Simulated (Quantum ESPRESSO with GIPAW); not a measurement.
# GaPO4: what the 31P spectrum says of the structure

A crystal of composition GaPO4 (one database entry, not always the ambient form) has the 31P spectrum and parameters below, calculated by GIPAW (PBEsol; shifts against H3PO4 85%, scatter of the reference line 0.8 ppm; spans on the shift scale).

Simulated spectrum, 31P MAS at 5 kHz, 18.8 T (324.3 MHz), lines broadened by 1.2 ppm; rigid lattice, with dipolar and J couplings left out: a single narrow line at -9.0 ppm.

```tsv
line	δ_iso (ppm)	relative area	span (ppm)	skew
A	-9.0	1	9.2	1.00
```

Q: What surrounds each P site, and how symmetric is it?

A: skew ±1 point to an axis of order three or more.  The structure behind these values (space group I-4; other structures could give like values):

```tsv
line	surroundings	neighbours	bonds (Å)	site symmetry
A	PO4, Q4(4Ga)	4	1.546	-4
```

Measured cost of this study's runs, whether or not they are used above (PBEsol, GaPO4, 6 atoms, k-mesh 6×6×6, cutoff 70 Ry), all on 4 MPI ranks of Arm Neoverse V1, shared host:

| program | run | wall time |
| --- | --- | --- |
| Quantum ESPRESSO's pw.x | SCF | 5.9 min |
| Quantum ESPRESSO's gipaw.x | NMR shieldings | 29 min |

Each time is that of one step. Some steps read the files of earlier runs, which need not all be listed here.

[Banner, clock, file and message-heading lines were taken out of the pw.x and gipaw.x logs.]

[Logs are printed without paths, hosts, clocks, repeated set-up lines and the standing remarks that a program may print on its own settings, such as how far it seeks lower states.]

[Hosts, paths, dates, database ids (printed as entryN), source tags and the programs' standing remarks are cut or masked in the printed files.]

[This study's Quantum ESPRESSO runs used a patched development version (8.0dev).]
